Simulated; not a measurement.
## Sc_Ga (0) in a 72-atom cell of GaN (P6_3mc)

Aim: the structure, spin and electronic states of Sc_Ga in GaN (P6_3mc) with charge 0. The model is a cell of 72 host atoms with 1 Ga taken out and 1 Sc put in.

Main program and level: unnamed code; plane-wave PAW DFT, r2SCAN; relaxation and single points of a defect supercell.

### Step 1. Set-up

The cell holds 72 atoms: 35 Ga, 36 N and 1 Sc. Its edges and angles: a = 9.550 Å, b = 9.550 Å, c = 10.368 Å, α = 90.0°, β = 90.0°, γ = 120.0°. It derives from GaN (space group P6_3mc). Nearest the centre at fractional (0.444, 0.556, 0.500): Sc34 at 0.00 Å, N11 at 1.95 Å, N43 at 1.95 Å, N35 at 1.95 Å, N40 at 1.95 Å, Ga9 at 3.18 Å, Ga13 at 3.18 Å, Ga41 at 3.18 Å.

As a file:

```xyz
72
Lattice="9.5498 0.0000 0.0000 -4.7749 8.2704 0.0000 0.0000 0.0000 10.3677" Properties=species:S:1:pos:R:3 pbc="T T T"
Ga    1.5916    0.9189    2.5873
Ga    0.0000    1.8379    5.1792
N     1.5916    0.9189    4.5405
N     0.0000    1.8379    1.9486
Ga    1.5916    0.9189    7.7711
Ga    0.0000    1.8379   10.3630
N     1.5916    0.9189    9.7243
N     0.0000    1.8379    7.1324
Ga    0.0000    3.6757    2.5873
Ga   -1.5916    4.5947    5.1792
N     0.0000    3.6757    4.5405
N    -1.5916    4.5947    1.9486
Ga    0.0000    3.6757    7.7711
Ga   -1.5916    4.5947   10.3630
N     0.0000    3.6757    9.7243
N    -1.5916    4.5947    7.1324
Ga   -1.5916    6.4325    2.5873
Ga   -3.1833    7.3515    5.1792
N    -1.5916    6.4325    4.5405
N    -3.1833    7.3515    1.9486
Ga   -1.5916    6.4325    7.7711
Ga   -3.1833    7.3515   10.3630
N    -1.5916    6.4325    9.7243
N    -3.1833    7.3515    7.1324
Ga    4.7749    0.9189    2.5873
Ga    3.1833    1.8379    5.1792
N     4.7749    0.9189    4.5405
N     3.1833    1.8379    1.9486
Ga    4.7749    0.9189    7.7711
Ga    3.1833    1.8379   10.3630
N     4.7749    0.9189    9.7243
N     3.1833    1.8379    7.1324
Ga    3.1833    3.6757    2.5873
Sc    1.5916    4.5947    5.1792
N     3.1833    3.6757    4.5405
N     1.5916    4.5947    1.9486
Ga    3.1833    3.6757    7.7711
Ga    1.5916    4.5947   10.3630
N     3.1833    3.6757    9.7243
N     1.5916    4.5947    7.1324
Ga    1.5916    6.4325    2.5873
Ga    0.0000    7.3515    5.1792
N     1.5916    6.4325    4.5405
N     0.0000    7.3515    1.9486
Ga    1.5916    6.4325    7.7711
Ga    0.0000    7.3515   10.3630
N     1.5916    6.4325    9.7243
N     0.0000    7.3515    7.1324
Ga    7.9582    0.9189    2.5873
Ga    6.3665    1.8379    5.1792
N     7.9582    0.9189    4.5405
N     6.3665    1.8379    1.9486
Ga    7.9582    0.9189    7.7711
Ga    6.3665    1.8379   10.3630
N     7.9582    0.9189    9.7243
N     6.3665    1.8379    7.1324
Ga    6.3665    3.6757    2.5873
Ga    4.7749    4.5947    5.1792
N     6.3665    3.6757    4.5405
N     4.7749    4.5947    1.9486
Ga    6.3665    3.6757    7.7711
Ga    4.7749    4.5947   10.3630
N     6.3665    3.6757    9.7243
N     4.7749    4.5947    7.1324
Ga    4.7749    6.4325    2.5873
Ga    3.1833    7.3515    5.1792
N     4.7749    6.4325    4.5405
N     3.1833    7.3515    1.9486
Ga    4.7749    6.4325    7.7711
Ga    3.1833    7.3515   10.3630
N     4.7749    6.4325    9.7243
N     3.1833    7.3515    7.1324
```

The host's dielectric constants go in as inputs: (5.83, 5.83, 6.02) for the electrons alone, (10.10, 10.10, 11.19) with the ions, computed on the host (DFPT, PBEsol, on the r2SCAN cell), and a cell off the functional's own equilibrium shifts the ionic part.

The cell's shortest repeat is 9.5 Å.

### Step 2. Geometry, r2SCAN

Random displacements of about 0.05 Å break the site symmetry at the start, so that the relaxation can reach a distorted minimum if there is one. Forces are taken at one point at (¼, ¼, ¼).

The input, q0.relax/input.yaml:

```yaml
crystal:
  lattice:
    - [9.54981763, 0.0, 0.0]
    - [-4.77490882, 8.27038467, 0.0]
    - [0.0, 0.0, 10.36766323]
  atoms:
    - { symbol: Ga, position: [0.22222222, 0.11111111, 0.24955312] }
    - { symbol: Ga, position: [0.11111111, 0.22222222, 0.49955312] }
    - { symbol: "N", position: [0.22222222, 0.11111111, 0.43794688] }
    - { symbol: "N", position: [0.11111111, 0.22222222, 0.18794688] }
    - { symbol: Ga, position: [0.22222222, 0.11111111, 0.74955312] }
    - { symbol: Ga, position: [0.11111111, 0.22222222, 0.99955312] }
    - { symbol: "N", position: [0.22222222, 0.11111111, 0.93794688] }
    - { symbol: "N", position: [0.11111111, 0.22222222, 0.68794688] }
    - { symbol: Ga, position: [0.22222222, 0.44444444, 0.24955312] }
    - { symbol: Ga, position: [0.11111111, 0.55555556, 0.49955312] }
    - { symbol: "N", position: [0.22222222, 0.44444444, 0.43794688] }
    - { symbol: "N", position: [0.11111111, 0.55555556, 0.18794688] }
    - { symbol: Ga, position: [0.22222222, 0.44444444, 0.74955312] }
    - { symbol: Ga, position: [0.11111111, 0.55555556, 0.99955312] }
    - { symbol: "N", position: [0.22222222, 0.44444444, 0.93794688] }
    - { symbol: "N", position: [0.11111111, 0.55555556, 0.68794688] }
    - { symbol: Ga, position: [0.22222222, 0.77777778, 0.24955312] }
    - { symbol: Ga, position: [0.11111111, 0.88888889, 0.49955312] }
    - { symbol: "N", position: [0.22222222, 0.77777778, 0.43794688] }
    - { symbol: "N", position: [0.11111111, 0.88888889, 0.18794688] }
    - { symbol: Ga, position: [0.22222222, 0.77777778, 0.74955312] }
    - { symbol: Ga, position: [0.11111111, 0.88888889, 0.99955312] }
    - { symbol: "N", position: [0.22222222, 0.77777778, 0.93794688] }
    - { symbol: "N", position: [0.11111111, 0.88888889, 0.68794688] }
    - { symbol: Ga, position: [0.55555556, 0.11111111, 0.24955312] }
    - { symbol: Ga, position: [0.44444444, 0.22222222, 0.49955312] }
    - { symbol: "N", position: [0.55555556, 0.11111111, 0.43794688] }
    - { symbol: "N", position: [0.44444444, 0.22222222, 0.18794688] }
    - { symbol: Ga, position: [0.55555556, 0.11111111, 0.74955312] }
    - { symbol: Ga, position: [0.44444444, 0.22222222, 0.99955312] }
    - { symbol: "N", position: [0.55555556, 0.11111111, 0.93794688] }
    - { symbol: "N", position: [0.44444444, 0.22222222, 0.68794688] }
    - { symbol: Ga, position: [0.55555556, 0.44444444, 0.24955312] }
    - { symbol: Sc, position: [0.44444444, 0.55555556, 0.49955312] }
    - { symbol: "N", position: [0.55555556, 0.44444444, 0.43794688] }
    - { symbol: "N", position: [0.44444444, 0.55555556, 0.18794688] }
    - { symbol: Ga, position: [0.55555556, 0.44444444, 0.74955312] }
    - { symbol: Ga, position: [0.44444444, 0.55555556, 0.99955312] }
    - { symbol: "N", position: [0.55555556, 0.44444444, 0.93794688] }
    - { symbol: "N", position: [0.44444444, 0.55555556, 0.68794688] }
    - { symbol: Ga, position: [0.55555556, 0.77777778, 0.24955312] }
    - { symbol: Ga, position: [0.44444444, 0.88888889, 0.49955312] }
    - { symbol: "N", position: [0.55555556, 0.77777778, 0.43794688] }
    - { symbol: "N", position: [0.44444444, 0.88888889, 0.18794688] }
    - { symbol: Ga, position: [0.55555556, 0.77777778, 0.74955312] }
    - { symbol: Ga, position: [0.44444444, 0.88888889, 0.99955312] }
    - { symbol: "N", position: [0.55555556, 0.77777778, 0.93794688] }
    - { symbol: "N", position: [0.44444444, 0.88888889, 0.68794688] }
    - { symbol: Ga, position: [0.88888889, 0.11111111, 0.24955312] }
    - { symbol: Ga, position: [0.77777778, 0.22222222, 0.49955312] }
    - { symbol: "N", position: [0.88888889, 0.11111111, 0.43794688] }
    - { symbol: "N", position: [0.77777778, 0.22222222, 0.18794688] }
    - { symbol: Ga, position: [0.88888889, 0.11111111, 0.74955312] }
    - { symbol: Ga, position: [0.77777778, 0.22222222, 0.99955312] }
    - { symbol: "N", position: [0.88888889, 0.11111111, 0.93794688] }
    - { symbol: "N", position: [0.77777778, 0.22222222, 0.68794688] }
    - { symbol: Ga, position: [0.88888889, 0.44444444, 0.24955312] }
    - { symbol: Ga, position: [0.77777778, 0.55555556, 0.49955312] }
    - { symbol: "N", position: [0.88888889, 0.44444444, 0.43794688] }
    - { symbol: "N", position: [0.77777778, 0.55555556, 0.18794688] }
    - { symbol: Ga, position: [0.88888889, 0.44444444, 0.74955312] }
    - { symbol: Ga, position: [0.77777778, 0.55555556, 0.99955312] }
    - { symbol: "N", position: [0.88888889, 0.44444444, 0.93794688] }
    - { symbol: "N", position: [0.77777778, 0.55555556, 0.68794688] }
    - { symbol: Ga, position: [0.88888889, 0.77777778, 0.24955312] }
    - { symbol: Ga, position: [0.77777778, 0.88888889, 0.49955312] }
    - { symbol: "N", position: [0.88888889, 0.77777778, 0.43794688] }
    - { symbol: "N", position: [0.77777778, 0.88888889, 0.18794688] }
    - { symbol: Ga, position: [0.88888889, 0.77777778, 0.74955312] }
    - { symbol: Ga, position: [0.77777778, 0.88888889, 0.99955312] }
    - { symbol: "N", position: [0.88888889, 0.77777778, 0.93794688] }
    - { symbol: "N", position: [0.77777778, 0.88888889, 0.68794688] }
  host:
    repeats: [3, 3, 2]
    atoms:
      - { symbol: Ga, position: [0.66666667, 0.33333333, 0.49910624] }
      - { symbol: Ga, position: [0.33333333, 0.66666667, 0.99910624] }
      - { symbol: "N", position: [0.66666667, 0.33333333, 0.87589376] }
      - { symbol: "N", position: [0.33333333, 0.66666667, 0.37589376] }
basis:
  ecutwfc: 500
  xc_grid: 2
hamiltonian:
  xc: r2scan
  pseudopotentials: { kind: paw, paw: { folder: soft_1 } }
kpoints:
  mp_grid: { grid: [1, 1, 1], shift: [0.25, 0.25, 0.25] }
scf:
  occupations: { method: fixed }
  max_iter: 80
output:
  forces: true
  charged_corrections:
    epsilon: [5.83, 5.83, 6.02]
    static_epsilon: [10.1, 10.1, 11.19]
    defect_position: [0.444444, 0.555556, 0.499553]
relax:
  f_tol: 0.02
  max_steps: 80
  random_displacement: { amplitude: 0.05, seed: 3690 }
checkpoint:
  write: "../q0.relax.run"
  compress: false
  write_wavefunctions: true
  write_every: 100000
```

Run with:

```sh
$ dft run input.yaml --threads 4 --pin off --max-ram 15073MiB --backend cpu --events-out ev --progress --plain --runs-dir out
```

Numbers of over 12 decimals in the logs are rounded to 6 here.

What it wrote:

```text
[... repeated set-up lines and file paths are left out, and long positions are rounded to six places ...]
Engine: dft, aarch64-unknown-linux-gnu
Pseudopotentials: kind: paw
Pseudopotential: Ga, paw, valence charge 13, recommended cutoff 500 eV (meta_gga), soft_1/Ga.paw
Pseudopotential: N, paw, valence charge 5, recommended cutoff 500 eV (meta_gga), soft_1/N.paw
Pseudopotential: Sc, paw, valence charge 11, recommended cutoff 500 eV (meta_gga), soft_1/Sc.paw
Functional definition: r2SCAN
  parameter k0 = 0.174
  parameter k1 = 0.065
  parameter a1 = 4.9479
  exchange = r2scan_x(k0 = k0, k1 = k1, a1 = a1)
  correlation = r2scan_c
Crystal: 72 atoms, lattice volume = 818.845 Å³
Basis set: ecut = 500 eV, 20899 PW (Γ), exchange–correlation on 144×144×160 points (8 copies of the dense FFT grid, shifted against one another)
Bands: 395, of which v1, the nominal top of the filled ones, is band 323 counted from 1 (322 counted from 0)
Symmetry: 1 space group operations
k-points: 1
Non-local potential: Ga, projectors of the file, l = 0: 2, l = 1: 2, l = 2: 3, l = 3: 1
Non-local potential: N, projectors of the file, l = 0: 2, l = 1: 2, l = 2: 1
Non-local potential: Sc, projectors of the file, l = 0: 3, l = 1: 2, l = 2: 3, l = 3: 1
PAW form: soft (Blöchl's): semilocal exchange-correlation on the pseudo side does not see the compensation charge
PAW frozen core: Ga, regenerated for the run's functional (the file was generated under x = pbe(κ = 0.804, μ = 0.219515), c = pbe(β = 0.066725))
PAW frozen core: N, regenerated for the run's functional (the file was generated under x = pbe(κ = 0.804, μ = 0.219515), c = pbe(β = 0.066725))
PAW frozen core: Sc, regenerated for the run's functional (the file was generated under x = pbe(κ = 0.804, μ = 0.219515), c = pbe(β = 0.066725))
PAW one-centre angular grid: Ga, 590 points (default); XC on 160 Gauss nodes
PAW one-centre angular grid: N, 302 points (default); XC on 160 Gauss nodes
PAW one-centre angular grid: Sc, 590 points (default); XC on 224 Gauss nodes
Initial density: superposition of atomic densities (chi_scale 0.1, normalization cell, long waves kept (reshape's long-wave potential 0.10 eV rms))
Initial wavefunctions: pseudopotential atomic-orbital guess
Functional: x = r2scan, c = r2scan; τ floored in thin density (d = 2e-4 eV/Å³)
SCF iter   1: F=—  HF=-148720.234799 eV  |F-HF|=—  |Δ(HF+E_count)|=         —  Δρ=1.16e-1  dr2=9.40e1  dr2_τ=1.06e1  ethr=3.10e-3  ⟨swp⟩=4.0  Hψ=1354  notcnv=0  defer=67
preconditioner: auto → Resta (q_TF=auto, 2.623 Å⁻¹)  ε∞=4.5  [insulator: Δε(μ)=4.230 eV  Ē_g=17.695 eV  n_scr=236 (ndim 8)  ℏωp=32.9 eV  f_vac=0.000  ε∞_Penn≈4.5]
SCF iter   2: F=—  HF=-148700.414220 eV  |F-HF|=—  |Δ(HF+E_count)|=    1.98e1  Δρ=5.18e-2  dr2=1.35e1  dr2_τ=1.34e0  ethr=3.10e-3  ⟨swp⟩=3.0  Hψ=761  notcnv=0  defer=70
SCF iter   3: F=—  HF=-148701.630132 eV  |F-HF|=—  |Δ(HF+E_count)|=    1.22e0  Δρ=1.78e-2  dr2=2.02e0  dr2_τ=1.52e-1  ethr=2.09e-3  ⟨swp⟩=3.0  Hψ=815  notcnv=0  defer=66
SCF iter   4: F=—  HF=-148701.562087 eV  |F-HF|=—  |Δ(HF+E_count)|=   6.80e-2  Δρ=3.81e-3  dr2=9.38e-2  dr2_τ=8.23e-3  ethr=3.13e-4  ⟨swp⟩=2.0  Hψ=439  notcnv=0  defer=70
SCF iter   5: F=—  HF=-148701.602374 eV  |F-HF|=—  |Δ(HF+E_count)|=   4.03e-2  Δρ=2.01e-3  dr2=1.99e-2  dr2_τ=1.05e-3  ethr=1.45e-5  ⟨swp⟩=3.0  Hψ=655  notcnv=0  defer=70
SCF iter   6: F=—  HF=-148701.600488 eV  |F-HF|=—  |Δ(HF+E_count)|=   1.89e-3  Δρ=4.83e-4  dr2=1.99e-3  dr2_τ=1.81e-4  ethr=3.07e-6  ⟨swp⟩=2.0  Hψ=650  notcnv=0  defer=70
SCF iter   7: F=—  HF=-148701.599182 eV  |F-HF|=—  |Δ(HF+E_count)|=   1.31e-3  Δρ=1.37e-4  dr2=1.20e-4  dr2_τ=7.86e-6  ethr=3.08e-7  ⟨swp⟩=2.0  Hψ=720  notcnv=0  defer=70
SCF iter   8: F=—  HF=-148701.599311 eV  |F-HF|=—  |Δ(HF+E_count)|=   1.29e-4  Δρ=7.63e-5  dr2=4.24e-5  dr2_τ=6.31e-6  ethr=1.86e-8  ⟨swp⟩=2.0  Hψ=648  notcnv=0  defer=70
SCF iter   9: F=-148701.599316 eV  HF=-148701.599316 eV  |F-HF|=7.31e-7  |Δ(HF+E_count)|=   5.45e-6  Δρ=2.23e-5  dr2=3.83e-6  dr2_τ=3.68e-7  ethr=1.55e-9  ⟨swp⟩=2.0  Hψ=1363  notcnv=0
SCF 1 converged in 9 iterations: F = -148701.599316 eV  dr2 = 3.83e-6
  greatest PAW one-centre occupation: 0.998 electrons in one spin orbital (limit 2), on the Sc atom at site 33 (counted from 0), in its partial waves of l = 0
relax step   1: F+E_penalty+E_count = -148701.59931562 eV  Δ(F+E_penalty+E_count) = +0.000e0 eV  max|allowed force component| = 3.503e0 eV/Å  Δτ_max = 0.0000 Å  (9 SCF iters, dr2 threshold 1.00e-5 eV, accepted)
[... the SCF cycles and remarks between the steps are left out from here to the last step ...]
relax step   2: F+E_penalty+E_count = -148703.34225825 eV  Δ(F+E_penalty+E_count) = -1.743e0 eV  max|allowed force component| = 1.176e0 eV/Å  Δτ_max = 0.0947 Å  (6 SCF iters, dr2 threshold 1.00e-4 eV, accepted)
relax step   3: F+E_penalty+E_count = -148703.64782982 eV  Δ(F+E_penalty+E_count) = -3.056e-1 eV  max|allowed force component| = 1.475e0 eV/Å  Δτ_max = 0.2000 Å  (6 SCF iters, dr2 threshold 8.64e-5 eV, accepted)
relax step   4: F+E_penalty+E_count = -148703.80064001 eV  Δ(F+E_penalty+E_count) = -1.528e-1 eV  max|allowed force component| = 7.972e-2 eV/Å  Δτ_max = 0.1800 Å  (5 SCF iters, dr2 threshold 1.00e-4 eV, accepted)
relax step   5: F+E_penalty+E_count = -148703.80228933 eV  Δ(F+E_penalty+E_count) = -1.649e-3 eV  max|allowed force component| = 2.188e-2 eV/Å  Δτ_max = 0.0071 Å  (7 SCF iters, accepted)
relax step   6: F+E_penalty+E_count = -148703.80193203 eV  Δ(F+E_penalty+E_count) = +3.573e-4 eV  max|allowed force component| = 3.978e-2 eV/Å  Δτ_max = 0.0036 Å  (6 SCF iters, rejected (line search))
SCF iter   1: F=—  HF=-148703.801219 eV  |F-HF|=—  |Δ(HF+E_count)|=         —  Δρ=5.05e-4  dr2=7.06e-4  dr2_τ=2.66e-3  ethr=1.15e-6  ⟨swp⟩=4.0  Hψ=892  notcnv=0  defer=70
SCF iter   2: F=—  HF=-148703.801873 eV  |F-HF|=—  |Δ(HF+E_count)|=   6.54e-4  Δρ=2.65e-4  dr2=2.00e-4  dr2_τ=3.65e-6  ethr=1.09e-7  ⟨swp⟩=2.0  Hψ=747  notcnv=0  defer=67
SCF iter   3: F=—  HF=-148703.801877 eV  |F-HF|=—  |Δ(HF+E_count)|=   3.53e-6  Δρ=3.41e-5  dr2=7.50e-6  dr2_τ=1.07e-6  ethr=3.10e-8  ⟨swp⟩=2.0  Hψ=616  notcnv=0  defer=66
SCF iter   4: F=—  HF=-148703.802416 eV  |F-HF|=—  |Δ(HF+E_count)|=   5.40e-4  Δρ=1.65e-5  dr2=1.88e-6  dr2_τ=2.63e-7  ethr=1.16e-9  ⟨swp⟩=2.0  Hψ=651  notcnv=0  defer=66
SCF iter   5: F=—  HF=-148703.802416 eV  |F-HF|=—  |Δ(HF+E_count)|=   9.26e-8  Δρ=5.50e-6  dr2=2.23e-7  dr2_τ=1.35e-8  ethr=2.92e-10  ⟨swp⟩=2.0  Hψ=643  notcnv=0  defer=66
SCF iter   6: F=-148703.802416 eV  HF=-148703.802416 eV  |F-HF|=5.82e-11  |Δ(HF+E_count)|=   3.70e-8  Δρ=1.49e-6  dr2=1.27e-8  dr2_τ=9.90e-10  ethr=1.55e-11  ⟨swp⟩=4.0  Hψ=1166  notcnv=0
SCF 7 converged in 6 iterations: F = -148703.802416 eV  dr2 = 1.27e-8
relax step   7: F+E_penalty+E_count = -148703.80241610 eV  Δ(F+E_penalty+E_count) = -1.268e-4 eV  max|allowed force component| = 1.662e-3 eV/Å  Δτ_max = 0.0011 Å  (6 SCF iters, accepted)
NSCF: frozen V_eff on 1 k-points
the band table was solved once a step of the walk had ended and its energy, with any forces and stress, was formed, with the checks that follow a solve (1504 applications of the Hamiltonian). They found nothing against the state; [...]
iter 1 solved again at ethr=1.96e-12 eV; its pass at ethr=3.10e-3 eV (dr2=1.27e-8 eV) is discarded
SCF iter   1: F=—  HF=-148703.802416 eV  |F-HF|=—  |Δ(HF+E_count)|=         —  Δρ=1.49e-6  dr2=1.27e-8  dr2_τ=9.91e-10  ethr=1.96e-12  ⟨swp⟩=2.0  Hψ=1393  notcnv=0
SCF iter   2: F=-148703.802416 eV  HF=-148703.802416 eV  |F-HF|=4.60e-9  |Δ(HF+E_count)|=   4.28e-9  Δρ=8.14e-7  dr2=3.62e-9  dr2_τ=1.86e-10  ethr=1.96e-12  ⟨swp⟩=3.0  Hψ=1037  notcnv=0
SCF 8 converged in 2 iterations: F = -148703.802416 eV  dr2 = 3.62e-9
NSCF: frozen V_eff on 1 k-points
the band table was solved once a step of the walk had ended and its energy, with any forces and stress, was formed, with the checks that follow a solve (1103 applications of the Hamiltonian). They found nothing against the state; [...]
SCF converged after 2 iterations
Free energy (F): -148703.802416 eV
Harris-Foulkes:  -148703.802416 eV  (|F-HF|=4.60e-9)
Internal energy: -148703.802416 eV  (E = F + TS)
E sigma→0 (E₀):  -148703.802416 eV
Fermi energy:    9.188490 eV
--- Per-component energies (eV) ---
  E_band       = -634.564032
  E_kinetic    = 8764.637338
  E_local      = -50564.283127  (includes V_loc(G=0)·N_el)
  E_nonlocal   = -1680.388731
  E_hartree    = 31849.812622
  E_xc         = -4201.348136
  E_vxc        = -5106.963228  (∫ρ·V_xc dr)
  E_paw        = -76080.195654  (= ΣΔE_a)
  E_vpaw       = -16027.075500  (= ΣTr[D̂ρ^β])
  E_aug_tail   = 0.000852  (compensation charges beyond the density's cutoff)
  E_vtau       = 279.883337  (kinetic-family band-sum trace: ∫τ·v_τ [+ j·A + Jᵃ·Aᵃ] dr)
  E_ewald      = -56767.877469
  E_core_change = -24.160111  (= ΣΔE_core)
  E_smearing   = -0.000000  (= −TS)
  E_closure    = -0.000000  (closes the sum)
  Σ components = -148703.802416   (vs F -148703.802416, Δ=0.00e0)
--- Forces (eV/Å), atoms counted from 1 ---
  atom   1  Ga    -0.00007688    -0.00048456     0.00095973
  atom   2  Ga    -0.00040352    -0.00093721     0.00099867
  [... 6 atoms left out ...]
  atom   9  Ga     0.00038996     0.00008813    -0.00077956
  [... 1 atom left out ...]
  atom  11  N     -0.00050450     0.00003028    -0.00033114
  [... 1 atom left out ...]
  atom  13  Ga    -0.00046452    -0.00040352     0.00140327
  [... 19 atoms left out ...]
  atom  33  Ga     0.00020707    -0.00007458     0.00016891
  atom  34  Sc     0.00169413     0.00077837     0.00058467
  atom  35  N      0.00056778     0.00108703    -0.00009232
  [... 4 atoms left out ...]
  atom  40  N      0.00042713     0.00022093     0.00078998
  atom  41  Ga    -0.00008562     0.00020924     0.00078917
  [... 1 atom left out ...]
  atom  43  N     -0.00059777     0.00031789     0.00007762
  [... 1 atom left out ...]
  atom  45  Ga     0.00026616    -0.00018126     0.00019282
  [... 27 atoms left out ...]
  max |Σ_I F_I| component: 7.32e-3 eV/Å
--- Band table (eV) ---
  k-point 0: bands = ["-39.7661", "-17.5987", "-17.5917", "-17.5818", [... 387 left out ...] "18.5215", "18.5782", "18.6458", "18.6849"]
--- Relaxed structure (7 steps of the walk, 6 accepted, 0 SCFs on fresh bases) ---
  F+E_penalty+E_count = -148703.80241610 eV   max|allowed force component| = 1.662e-3 eV/Å
  atoms:
    - { symbol: Ga, position: [0.222684, 0.111846, 0.249628] }
    - { symbol: Ga, position: [0.108735, 0.221740, 0.499459] }
    [... 6 atoms left out ...]
    - { symbol: Ga, position: [0.219614, 0.443850, 0.247792] }
    [... 1 atom left out ...]
    - { symbol: N, position: [0.210008, 0.439889, 0.434172] }
    [... 1 atom left out ...]
    - { symbol: Ga, position: [0.221845, 0.444849, 0.752198] }
    [... 19 atoms left out ...]
    - { symbol: Ga, position: [0.557818, 0.443471, 0.247520] }
    - { symbol: Sc, position: [0.445257, 0.556080, 0.497261] }
    - { symbol: N, position: [0.562322, 0.438928, 0.434228] }
    [... 4 atoms left out ...]
    - { symbol: N, position: [0.445122, 0.556284, 0.696666] }
    - { symbol: Ga, position: [0.557483, 0.781702, 0.247812] }
    [... 1 atom left out ...]
    - { symbol: N, position: [0.561442, 0.791359, 0.434201] }
    [... 1 atom left out ...]
    - { symbol: Ga, position: [0.556525, 0.779535, 0.752235] }
    [... 27 atoms left out ...]
```

The job ended after 4.3 min (4 threads of Arm Neoverse V1, shared host; peak memory 2.8 GiB).

[end of part 1 of 2]

[Logs are printed without paths, hosts, clocks, repeated set-up lines and the standing remarks that a program may print on its own settings, such as how far it seeks lower states.]

[Hosts, paths, dates, database ids (printed as entryN), source tags and the programs' standing remarks are cut or masked in the printed files.]

[A defect's name tells the site on which it was built; relaxed atoms can leave that site.]

[For some hosts the program warned that the k-mesh of the response run may be too coarse for force constants and the static dielectric constant; such warnings are not shown here.]
